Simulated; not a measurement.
# Elastic response of SiH13C6BrN2 (P2_1/c) (92 atoms): runs compared

Aim: relax SiH13C6BrN2 (P2_1/c) (92 atoms), then change its volume and shape to read moduli from the stress.

Computed with an electronic-structure code: Kohn-Sham DFT, PBEsol, PAW (set soft_2), plane waves.

**1. The cell as built**

The cell holds 92 atoms: 4 Si, 52 H, 24 C, 4 Br and 8 N. Its edges and angles: a = 10.895 Å, b = 7.748 Å, c = 13.263 Å, α = 90.0°, β = 114.3°, γ = 90.0°. It derives from SiH13C6BrN2 (P2_1/c), repeated 1×1×1. SiH13C6BrN2, space group P2_1/c, structure from the Crystallography Open Database, 1 x 1 x 1 conventional cells; positions as listed; bonds to H set to neutron lengths (C-H 1.089, N-H 1.015, O-H 0.983, B-H 1.19 Å) where the listed ones are shorter.

What the set-up can't give: Sampling is at Γ alone.

**2. The reference run**

The reference is a single point at the end of the relaxation.

Every strained cell starts from the geometry of this run, and its atoms are relaxed with the cell held.

Its input, with most atom lines left out:

```yaml
crystal:
  lattice:
    - [10.64068, 0.0, 0.23598]
    - [0.0, 9.09707, 0.0]
    - [-5.0654, 0.0, 11.34156]
  atoms:
    - { symbol: Si, position: [0.16477, 0.37686, 0.22737] }
    - { symbol: Si, position: [0.83523, 0.87686, 0.27263] }
    - { symbol: Si, position: [0.83523, 0.62314, 0.77263] }
    - { symbol: Si, position: [0.16477, 0.12314, 0.72737] }
    - { symbol: H, position: [0.35788, 0.45998, 0.09953] }
    - { symbol: H, position: [0.64212, 0.95998, 0.40047] }
    - { symbol: H, position: [0.64212, 0.54002, 0.90047] }
    [... atom lines 8 to 92 left out ...]
kpoints:
  mp_grid: { grid: [1, 1, 1] }
hamiltonian:
  xc: pbesol
scf:
  occupations: { method: fixed }
output:
  forces: true
  stress: true
  populations: true
  dos:
    method: { smearing: { sigma: 0.1 } }
    de: 0.1
    projected: { site_lists: { Br: [Br], C: [C], H: [H], "N": ["N"], Si: [Si] } }
  eigenvalues: true
  write_density: true
  write_potential: true
  volumetric_format: npy
  elf: true
```

| Property | Result |
| --- | --- |
| free energy per atom | -252.3305 eV/atom |
| r.m.s. force component | 0.00294 eV/Å |
| pressure | 0.009956 GPa |

Filled and empty levels are parted by 3.95 eV at Γ alone; the mesh holds the band edges only if they fold onto it, so the gap at this level can be narrower or closed, while semilocal functionals tend to narrow gaps against experiment.

**3. The runs**

Each row is one run, on 4 threads of Arm Neoverse V1, shared host. The free energy is the program's total, comparable only between runs with the same functional, potentials and atoms.

| run | atoms | outcome | ionic steps, all passes | free energy (eV) | time | host memory (GiB) |
| --- | --- | --- | --- | --- | --- | --- |
| Single point at the start | 92 | converged | - | -23213.150 | 5.4 s | 0.98 |
| Cell and atoms relaxed | 92 | converged | 24 | -23214.410 | 1.9 min | 1.1 |
| Single point at the relaxed geometry | 92 | converged | - | -23214.410 | 9.7 s | 1.1 |
| Volume -3 % | 92 | converged | 4 | -23214.386 | 28 s | 1.1 |
| Volume +3 % | 92 | converged | 4 | -23214.393 | 29 s | 1.1 |
| Volume -6 % | 92 | converged | 5 | -23214.327 | 34 s | 1.1 |
| Volume +6 % | 92 | converged | 4 | -23214.359 | 30 s | 1.2 |
| Volume -10 % | 92 | converged | 8 | -23214.188 | 51 s | 1.0 |
| Stretched by 1 % along x | 92 | converged | 4 | -23214.403 | 27 s | 1.1 |
| Compressed by 1 % along x | 92 | converged | 4 | -23214.401 | 27 s | 1.1 |
| Sheared by 2 % in xy | 92 | converged | 3 | -23214.403 | 20 s | 1.1 |

In some runs the program notes that the exchange-correlation potential is rough where the density is thin and the SCF threshold is loose for the stress.

**4. Pressure against volume**

Atoms are relaxed at each volume, in the scaled cell.

| volume change (%) | volume (Å³/atom) | energy change (meV/atom) | pressure (GPa) | largest move on relaxing (Å) | bonds | gap (eV) |
| --- | --- | --- | --- | --- | --- | --- |
| -10 | 10.846 | 2.41 | 0.73 | 0.37 | 88 | 4.02 |
| -6 | 11.328 | 0.90 | 0.41 | 0.15 | 88 | 4.00 |
| -3 | 11.690 | 0.26 | 0.15 | 0.07 | 88 | 3.97 |
| +0 | 12.051 | 0.00 | 0.01 | - | 88 | 3.95 |
| +3 | 12.413 | 0.18 | -0.09 | 0.07 | 88 | 3.93 |
| +6 | 12.774 | 0.56 | -0.16 | 0.14 | 88 | 3.90 |

**5. Uniaxial strain and shear**

Stress (GPa, compression positive) less that of the relaxed cell, atoms relaxed:

| strain | xx | yy | zz | xy | energy change (meV/atom) |
| --- | --- | --- | --- | --- | --- |
| stretched by 1 % along x | -0.114 | -0.010 | -0.015 | 0.000 | 0.08 |
| compressed by 1 % along x | 0.140 | 0.035 | 0.008 | 0.000 | 0.10 |
| sheared by 2 % in xy | 0.009 | 0.011 | -0.007 | -0.066 | 0.08 |

**6. Outcome**

The bulk modulus, from the slope of pressure against ln V over the three points nearest the relaxed volume, is 4.01 GPa; between neighbouring points the slope runs 7.3, 8.1, 4.7, 3.3 and 2.6 GPa from the smallest volume up, without a steady fall, so no pressure derivative is given. The curvature of the energy over the same three points gives 6.53 GPa instead, so stress and energy disagree and the modulus is uncertain by that much. The gap goes from 4.02 eV at the smallest volume to 3.90 eV at the largest, -0.7 eV per unit of ln V by a straight line, on the run's k-points. In the Cartesian axes of the cell, finite differences give C11 = 12.7, C12 = 2.25, C13 = 1.19 and C66 = 3.28 GPa (the shear of 2 % is the engineering strain, εxy = 0.01).

Caveats: Strains are finite and relaxations stop at the force tolerance of the input, which can leave moduli too stiff; they are those of a static cell at zero temperature. Volumes are changed with the cell's shape held, so in an anisotropic solid the modulus lies over the one under free hydrostatic load. The program notes that the SCF threshold of the relaxations is loose for the stress. The reference functional has no dispersion term, which matters for the binding between molecules or layers. The cell edges changed by -2, +17 and -6 % with the Γ point alone; in so small a cell a change of shape can follow the discrete levels, so shape, energy gain and any gap at the end may be artefacts of the sampling.

The DFT runs together took 6.3 min of wall time.

[Logs are printed without paths, hosts, clocks, repeated set-up lines and the standing remarks that a program may print on its own settings, such as how far it seeks lower states.]

[Hosts, paths, dates, database ids (printed as entryN), source tags and the programs' standing remarks are cut or masked in the printed files.]
